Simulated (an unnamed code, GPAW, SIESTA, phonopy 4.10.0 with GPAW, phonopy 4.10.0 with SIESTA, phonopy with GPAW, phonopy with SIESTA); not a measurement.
# InAs (F-43m): modes at Γ in several programs

Wanted: relaxed cell and Γ modes of InAs (F-43m), from more than one program.

Main program and level: GPAW 26.7.0; DFT LDA, scalar-relativistic, plane waves, GPAW PAW setups (first level).

Report form: the programs' logs are mostly left out.

The database entry behind the starting cell differs from later determinations by our own check (about 0.4 % short), so it need not match the best structure at ambient conditions.

**1. The starting structure**

It takes space group F-43m (No. 216, cubic). Conventional cell: a = 6.036 Å, b = 6.036 Å, c = 6.036 Å, α = 90.00°, β = 90.00°, γ = 90.00°. In has 4 As at 2.61 Å nearest. Nearest to As lie 4 In at 2.61 Å. Farther neighbours are not listed.

**2. A first look**

A cheap run with smearing and empty bands tells whether the crystal has a gap, which sets the smearing width and the k meshes later on.

This step: DFT LDA, scalar-relativistic, plane waves, PAW (unnamed code).

input.yaml reads:

```yaml
crystal:
  lattice:
    - [0.0, 3.018, 3.018]
    - [3.018, 0.0, 3.018]
    - [3.018, 3.018, 0.0]
  atoms:
    - { symbol: In, position: [0.0, 0.0, 0.0] }
    - { symbol: As, position: [0.25, 0.25, 0.25] }
kpoints:
  mp_grid: { grid: [6, 6, 6] }
hamiltonian:
  xc: lda
scf:
  occupations: { method: gaussian, width: 0.1 }
output:
  forces: true
  stress: true
  eigenvalues: true
```

Command:

```sh
dft run input.yaml --threads 4 --pin off --max-ram 9216MiB --backend cpu --events-out ev --progress --plain --runs-dir out
```

The job ended after 1.2 s (4 threads of Intel Xeon 6975P-C (Granite Rapids), shared host; peak memory 0.38 GiB).

Worked out from the results:

```
pressure          : -0.2236 GPa
volume per atom   : 27.49 Å³
gap on the k-mesh : 0 eV
```

No gap opens on this mesh, so smearing is kept; the start stands at -0.22 GPa.

**3. The level's own cell, GPAW LDA**

A level has its own equilibrium cell, which is sought here; levels that aren't relaxed below take the first one's cell. Plane waves don't move with the atoms and converge with the cutoff; the PAW setups add fixed atomic parts.

This step: DFT LDA, scalar-relativistic, plane waves, GPAW PAW setups (GPAW 26.7.0).

relax.py reads:

```python
import os
import numpy as np
from ase.io import read, write
from gpaw import GPAW, PW, FermiDirac
from ase.constraints import FixSymmetry
from ase.optimize import BFGS
from ase.filters import FrechetCellFilter

def calculator(label):
    return GPAW(mode=PW(650), xc='LDA', kpts={'size': (12, 12, 12), 'gamma': True}, occupations=FermiDirac(0.1),
                convergence={'forces': 1e-4, 'density': 1e-7}, maxiter=200, txt=label + '.txt')

atoms = read('POSCAR')
atoms.set_constraint(FixSymmetry(atoms, symprec=1e-3))
atoms.calc = calculator('relax')
opt = BFGS(FrechetCellFilter(atoms), trajectory='relax.traj')
if not opt.run(fmax=0.002, steps=80):
    raise RuntimeError('relaxation not converged')
print('cell', atoms.cell.cellpar().round(4), 'volume per atom', round(atoms.get_volume() / len(atoms), 4))
```

POSCAR reads:

```
In As
 1.0000000000000000
     0.0000000000000000    3.0179999999999998    3.0179999999999998
     3.0179999999999998    0.0000000000000000    3.0179999999999998
     3.0179999999999998    3.0179999999999998    0.0000000000000000
 In  As 
   1   1
Direct
  0.0000000000000000  0.0000000000000000 -0.0000000000000000
  0.2500000000000000  0.2500000000000000  0.2500000000000000
```

Command:

```sh
mpirun -n 4 gpaw python relax.py
```

The steps of the relaxation:

| step | energy less that of the first step (eV) | volume (Å³) |
| --- | --- | --- |
| 1 | 0.0000 | 54.98 |
| 2 | -0.0003 | 54.88 |
| 3 | -0.0007 | 54.52 |

| conventional cell, symmetrised | before | after | change |
| --- | --- | --- | --- |
| a (Å) | 6.036 | 6.019 | -0.3 % |
| b (Å) | 6.036 | 6.019 | -0.3 % |
| c (Å) | 6.036 | 6.019 | -0.3 % |
| volume (Å³/atom) | 27.49 | 27.26 | -0.8 % |

The relaxed structure:

```xyz
2
Lattice="0.0000 3.0095 3.0095 3.0095 0.0000 3.0095 3.0095 3.0095 0.0000" Properties=species:S:1:pos:R:3 pbc="T T T"
In    0.0000    0.0000    0.0000
As    1.5048    1.5048    1.5048
```

Numbers from this step:

* volume per atom: 27.26 Å³

The cutoff is raised for this step, since the stress converges more slowly than the forces and a low one would shrink the cell.

**4. Forces on displaced atoms, GPAW LDA (own cell)**

At the zone centre all cells move alike, so single atoms of the unit cell are moved, by 0.02 Å along the few directions that symmetry leaves unlike.

forces.py reads:

```python
import os
import numpy as np
from ase.io import read, write
from gpaw import GPAW, PW, FermiDirac
from glob import glob
from ase.parallel import parprint, world

def calculator(label):
    return GPAW(mode=PW(600), xc='LDA', kpts={'size': (12, 12, 12), 'gamma': True}, occupations=FermiDirac(0.1),
                convergence={'forces': 1e-4, 'density': 1e-7}, maxiter=200, txt=label + '.txt')

forces = []
for name in sorted(glob('POSCAR-*')):
    atoms = read(name, format='vasp')
    atoms.calc = calculator(name.replace('POSCAR', 'disp'))
    forces.append(atoms.get_forces())
    parprint(name, 'energy', round(atoms.get_potential_energy(), 6), 'eV  largest force', round(float(abs(forces[-1]).max()), 5), 'eV/A', flush=True)
if world.rank == 0:
    np.save('forces.npy', np.array(forces))
```

POSCAR reads:

```
In As
 1.0000000000000000
     0.0000000000000000    3.0095227999999996    3.0095227999999996
     3.0095227999999992    0.0000000000000000    3.0095227999999992
     3.0095227999999992    3.0095227999999996    0.0000000000000000
 In  As 
   1   1
Direct
  0.0000000000000000  0.0000000000000000 -0.0000000000000000
  0.2500000000000000  0.2500000000000000  0.2500000000000000
```

displace.py reads:

```python
import phonopy
from phonopy.interface.calculator import read_crystal_structure, write_supercells_with_displacements

cell, info = read_crystal_structure('POSCAR', interface_mode='vasp')
ph = phonopy.Phonopy(cell, supercell_matrix=[1, 1, 1], primitive_matrix='P')
ph.generate_displacements(distance=0.02)
write_supercells_with_displacements('vasp', ph.supercell, ph.supercells_with_displacements)
ph.save('phonopy_disp.yaml')
print(len(ph.supercells_with_displacements), 'displaced supercells of', len(ph.supercell), 'atoms')
```

Command:

```sh
python displace.py
mpirun -n 4 gpaw python forces.py
```

Worked out from the results:

```yaml
net_force_left_over_by_displaced_cell: 0, 0 eV/Å
```

The largest force component is 0.11 eV/Å.

**5. From forces to phonons, GPAW LDA (own cell)**

Forces over shifts give the constants, symmetry fills in the rest, and the drift of the forces is removed so that the acoustic modes vanish at Γ.

phonons.py reads:

```python
import numpy as np
import phonopy

ph = phonopy.load('phonopy_disp.yaml', produce_fc=False, is_nac=False)
f = np.load('forces.npy')
ph.forces = f - f.mean(axis=1, keepdims=True)
ph.produce_force_constants()
ph.symmetrize_force_constants()
ph.run_qpoints([[0, 0, 0]])
print('THz', np.round(ph.qpoints.frequencies[0], 3))
ph.set_irreps([0, 0, 0], degeneracy_tolerance=0.05)
ph.show_irreps()
```

Command:

```sh
python phonons.py
```

Worked out from the results:

| Item | Value |
| --- | --- |
| highest optical zone-centre mode (no LO-TO term) | 216.1 cm⁻¹ |
| lowest optical zone-centre mode | 216.1 cm⁻¹ |

No LO-TO term; unit eigenvectors of the mass-weighted matrix. Modes at Γ, with each element's share of the kinetic energy:

| mode | frequency (cm⁻¹) | symmetry | In % | As % |
| --- | --- | --- | --- | --- |
| 1 | 0.0 | T2 | 61 | 39 |
| 2 | 0.0 | T2 | 61 | 39 |
| 3 | 0.0 | T2 | 61 | 39 |
| 4 | 216.1 | T2 | 39 | 61 |
| 5 | 216.1 | T2 | 39 | 61 |
| 6 | 216.1 | T2 | 39 | 61 |

Displacements in mode 5 (216.1 cm⁻¹), the largest set to 1:
```
In1  0.00 -0.65  0.20
As2  0.00  1.00 -0.31
```

The lowest optical mode at Γ lies at 216 cm⁻¹.

**6. Relaxing the cell, SIESTA LDA DZP**

A level has its own equilibrium cell, which is sought here; levels that aren't relaxed below take the first one's cell. Strictly confined atomic orbitals (DZP) keep the basis small; forces then carry an error of the basis and a ripple from the real-space grid.

This step: DFT LDA, numerical atomic orbitals (DZP), PseudoDojo norm-conserving pseudopotentials converted to PSML (SIESTA 5.4.2).

relax.py reads:

```python
import os
import numpy as np
from ase.io import read, write
from ase.units import Rydberg
from ase.calculators.siesta import Siesta
from ase.calculators.siesta.parameters import Species
from ase.constraints import FixSymmetry
from ase.optimize import BFGS
from ase.filters import FrechetCellFilter

def calculator(label):
    return Siesta(label='siesta', directory=label, command='mpirun -n 4 siesta < PREFIX.fdf > PREFIX.out', xc='PW92', basis_set='DZP',
                  energy_shift=0.005 * Rydberg, mesh_cutoff=800 * Rydberg, spin='non-polarized', pseudo_path=os.path.abspath('pseudo'), symlink_pseudos=True,
                  species=[Species(symbol=e, basis_set='DZP', pseudopotential=e + '.psml') for e in ['In', 'As']],
                  fdf_arguments={'kgrid.MonkhorstPack': ['12 0 0 0.0', '0 12 0 0.0', '0 0 12 0.0'], 'SCF.DM.Tolerance': 1e-6, 'MaxSCFIterations': 200, 'SCF.MustConverge': True,
                                 'ElectronicTemperature': '0.1 eV', 'SCF.Mixer.Weight': 0.2, 'SCF.Mixer.History': 8, 'Diag.ParallelOverK': True,
                                 'Grid.CellSampling': ['0.5 0.5 0.0', '0.5 0.0 0.5', '0.0 0.5 0.5']})

atoms = read('POSCAR')
atoms.set_constraint(FixSymmetry(atoms, symprec=1e-3))
atoms.calc = calculator('relax')
opt = BFGS(FrechetCellFilter(atoms), trajectory='relax.traj')
if not opt.run(fmax=0.002, steps=80):
    raise RuntimeError('relaxation not converged')
print('cell', atoms.cell.cellpar().round(4), 'volume per atom', round(atoms.get_volume() / len(atoms), 4))
```

POSCAR is that of step 4.

Command:

```sh
python relax.py
```

Hardware: 4 MPI ranks.

Relaxation path:

| step | energy less that of the first step (eV) | largest force (eV/Å) | volume (Å³) |
| --- | --- | --- | --- |
| 1 | 0.0000 | 0.0001 | 54.52 |
| 2 | -0.0004 | 0.0001 | 54.63 |
| 3 | -0.0010 | 0.0001 | 55.03 |
| 4 | -0.0010 | 0.0001 | 55.05 |

| conventional cell, symmetrised | before | after | change |
| --- | --- | --- | --- |
| a (Å) | 6.019 | 6.039 | +0.3 % |
| b (Å) | 6.019 | 6.039 | +0.3 % |
| c (Å) | 6.019 | 6.039 | +0.3 % |
| volume (Å³/atom) | 27.26 | 27.52 | +1.0 % |

The relaxed structure:

```cif
data_structure
_symmetry_space_group_name_H-M 'P 1'
_symmetry_Int_Tables_number 1
_cell_length_a 4.2699
_cell_length_b 4.2699
_cell_length_c 4.2699
_cell_angle_alpha 60.000
_cell_angle_beta 60.000
_cell_angle_gamma 60.000
_cell_volume 55.05
loop_
_atom_site_label
_atom_site_type_symbol
_atom_site_fract_x
_atom_site_fract_y
_atom_site_fract_z
_atom_site_occupancy
In1 In 0.00000 0.00000 0.00000 1
As2 As 0.25000 0.25000 0.25000 1
```

Numbers from this step:

```
volume per atom : 27.52 Å³
```

Its volume is 1.0 % above that of the first level.

**7. Displaced cells, SIESTA LDA DZP (own cell)**

forces.py reads:

```python
import os
import numpy as np
from ase.io import read, write
from ase.units import Rydberg
from ase.calculators.siesta import Siesta
from ase.calculators.siesta.parameters import Species
from glob import glob

def calculator(label):
    return Siesta(label='siesta', directory=label, command='mpirun -n 4 siesta < PREFIX.fdf > PREFIX.out', xc='PW92', basis_set='DZP',
                  energy_shift=0.005 * Rydberg, mesh_cutoff=800 * Rydberg, spin='non-polarized', pseudo_path=os.path.abspath('pseudo'), symlink_pseudos=True,
                  species=[Species(symbol=e, basis_set='DZP', pseudopotential=e + '.psml') for e in ['In', 'As']],
                  fdf_arguments={'kgrid.MonkhorstPack': ['12 0 0 0.0', '0 12 0 0.0', '0 0 12 0.0'], 'SCF.DM.Tolerance': 1e-6, 'MaxSCFIterations': 200, 'SCF.MustConverge': True,
                                 'ElectronicTemperature': '0.1 eV', 'SCF.Mixer.Weight': 0.2, 'SCF.Mixer.History': 8, 'Diag.ParallelOverK': True,
                                 'Grid.CellSampling': ['0.5 0.5 0.0', '0.5 0.0 0.5', '0.0 0.5 0.5']})

forces = []
for name in sorted(glob('POSCAR-*')):
    atoms = read(name, format='vasp')
    atoms.calc = calculator(name.replace('POSCAR', 'disp'))
    forces.append(atoms.get_forces())
    print(name, 'energy', round(atoms.get_potential_energy(), 6), 'eV  largest force', round(float(abs(forces[-1]).max()), 5), 'eV/A', flush=True)
np.save('forces.npy', np.array(forces))
```

POSCAR reads:

```
In As
 1.0000000000000000
     0.0000000000000000    3.0192916999999992    3.0192917000000001
     3.0192917000000001    0.0000000000000000    3.0192917000000010
     3.0192917000000001    3.0192917000000001    0.0000000000000000
 In  As 
   1   1
Direct
  0.0000000000000000 -0.0000000000000000  0.0000000000000000
  0.2500000000000000  0.2500000000000000  0.2500000000000000
```

displace.py is that of step 4.

Command:

```sh
python displace.py
python forces.py
```

Worked out from the results:

| Item | Value |
| --- | --- |
| net force left over, by displaced cell | 6.00e-5, 1.00e-4 eV/Å |

The largest force component is 0.12 eV/Å.

**8. Force constants by phonopy, SIESTA LDA DZP (own cell)**

phonons.py is that of step 5.

Command:

```sh
python phonons.py
```

Worked out from the results:

- highest optical zone-centre mode (no LO-TO term): 222.6 cm⁻¹
- lowest optical zone-centre mode: 222.6 cm⁻¹

No LO-TO term; unit eigenvectors of the mass-weighted matrix. Modes at Γ, with each element's share of the kinetic energy:

| mode | frequency (cm⁻¹) | symmetry | In % | As % |
| --- | --- | --- | --- | --- |
| 1 | 0.0 | T2 | 61 | 39 |
| 2 | 0.0 | T2 | 61 | 39 |
| 3 | 0.0 | T2 | 61 | 39 |
| 4 | 222.6 | T2 | 39 | 61 |
| 5 | 222.6 | T2 | 39 | 61 |
| 6 | 222.6 | T2 | 39 | 61 |

The highest optical mode goes from 216 cm⁻¹ in the first level to 223 cm⁻¹, in a cell 1.0 % larger.

**9. Side by side: GPAW LDA 600 (own cell) and SIESTA LDA DZP (own cell)**

Both runs label their modes, so like is set beside like.

Worked out from the results:

* root-mean-square difference: 6.5 cm⁻¹
* largest difference: 6.5 cm⁻¹

Optical modes, paired by symmetry label. Frequencies side by side, by row:

| q (reciprocal lattice) | mode | GPAW LDA 600 (own cell) (cm⁻¹) | SIESTA LDA DZP (own cell) (cm⁻¹) |
| --- | --- | --- | --- |
| 0 0 0 | 4 | 216.1 | 222.6 |
| 0 0 0 | 5 | 216.1 | 222.6 |
| 0 0 0 | 6 | 216.1 | 222.6 |

The largest difference on the solved modes is 6.5 cm⁻¹, 3.0 % of the first level's highest frequency, on a mode that goes from 216 to 223 cm⁻¹.

**10. All levels side by side**

Results are set side by side.

Optical modes at the zone centre, no LO-TO term. Levels:

| level | volume (Å³/atom) | highest (cm⁻¹) | median (cm⁻¹) | lowest optical (cm⁻¹) | imaginary modes |
| --- | --- | --- | --- | --- | --- |
| GPAW LDA 600 (own cell) | 27.26 | 216.1 | 216.1 | 216.1 | 0 |
| SIESTA LDA DZP (own cell) | 27.52 | 222.6 | 222.6 | 222.6 | 0 |

The highest mode spans 216.1 to 222.6 cm⁻¹ over the rows.

**11. Outcome**

| Property | Result |
| --- | --- |
| space group after relaxation | F-43m |
| highest and lowest optical mode, GPAW LDA 600 (own cell) | 216 and 216 cm⁻¹ |
| highest and lowest optical mode, SIESTA LDA DZP (own cell) | 223 and 223 cm⁻¹ |
| highest optical zone-centre mode (no LO-TO term) (first level) | 216.1 cm⁻¹ |

What this shows: With GPAW LDA the optical modes of InAs at the zone centre lie at 216 cm⁻¹, so it is stable at Γ. Each in its own relaxed cell, SIESTA LDA DZP misses GPAW LDA 600 by 3.0 % of its highest frequency (root mean square). No row of the table has an imaginary mode at the zone centre; other wavevectors were not solved. These are harmonic frequencies at zero temperature: anharmonic shifts and linewidths and thermal expansion are left out. The functional closes or nearly closes the gap here, so the crystal was run with smearing as for a metal, whatever it is in nature. The electrons are smeared by 0.1 eV in the forces, which acts like an electron temperature; in a metal or semimetal, modes can move by several per cent with it and with the k mesh.

[Host names and launcher messages were left out of these logs when they were recorded.]

[Logs are printed without paths, hosts, clocks, repeated set-up lines and the standing remarks that a program may print on its own settings, such as how far it seeks lower states.]

[Hosts, paths, dates, database ids (printed as entryN), source tags and the programs' standing remarks are cut or masked in the printed files.]
